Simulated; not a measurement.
BaTiO3 (P4mm), computed twice by G0W0.

The database entry behind the starting cell differs from later determinations by our own check (c/a about 0.6 % short), so it need not match the best structure at ambient conditions.

```yaml
crystal:
  lattice:
    - [3.99980, 0.00000, 0.00000]
    - [0.00000, 3.99980, 0.00000]
    - [0.00000, 0.00000, 4.01800]
  atoms:
    - { symbol: Ba, position: [0.00000, 0.00000, 0.00000] }
    - { symbol: Ti, position: [0.50000, 0.50000, 0.49000] }
    - { symbol: O, position: [0.50000, 0.50000, 0.01900] }
    - { symbol: O, position: [0.50000, 0.00000, 0.51700] }
    - { symbol: O, position: [0.00000, 0.50000, 0.51700] }
```

The cell and positions come from the Crystallography Open Database and are kept as given unless a step says otherwise. Spin-orbit coupling is left out unless a run names it. PAW set soft_2, made with PBE.

The first (start r2SCAN, 4×4×4 mesh, 509 empty bands, screening to 230 eV; 1 × NVIDIA H100 80GB HBM3 (shared by 6 runs) with 2 threads of AMD EPYC 7R13 (Zen 3), shared host) gave, on its mesh: starting gap 2.18 eV, G0W0 gap 3.27 eV, RPA ε∞ (mean) 5.62, 61 s.

The second gave: starting gap 2.18 eV, G0W0 gap 3.28 eV, RPA ε∞ (mean) 5.70, 11 s.

Question: What was changed in the input? Choose among start, files, mesh, bands and cutoff, frequency model or another key.

Changed: empty bands from 509 to 83 and screening cutoff (eV) from 230.0 to 69. The starting gap stayed, which rules out the functional and points to the GW step. Other changes could give like numbers; this is the one that was made.

Limits: not at the basis limit; no spin-orbit coupling; coarse k mesh.

[Paths, hosts, dates, memory and timing lines, banners, echoed tables and standing remarks are left out of the program output.]

[Logs are printed without paths, hosts, clocks, repeated set-up lines and the standing remarks that a program may print on its own settings, such as how far it seeks lower states.]

[Runs of the session that timed out or met a known fault of the program may be left out.]

[Cells called generated may have been cut or substituted from an entry of the Crystallography Open Database or the Materials Project.]

[Hosts, paths, dates, database ids (printed as entryN), source tags and the programs' standing remarks are cut or masked in the printed files.]
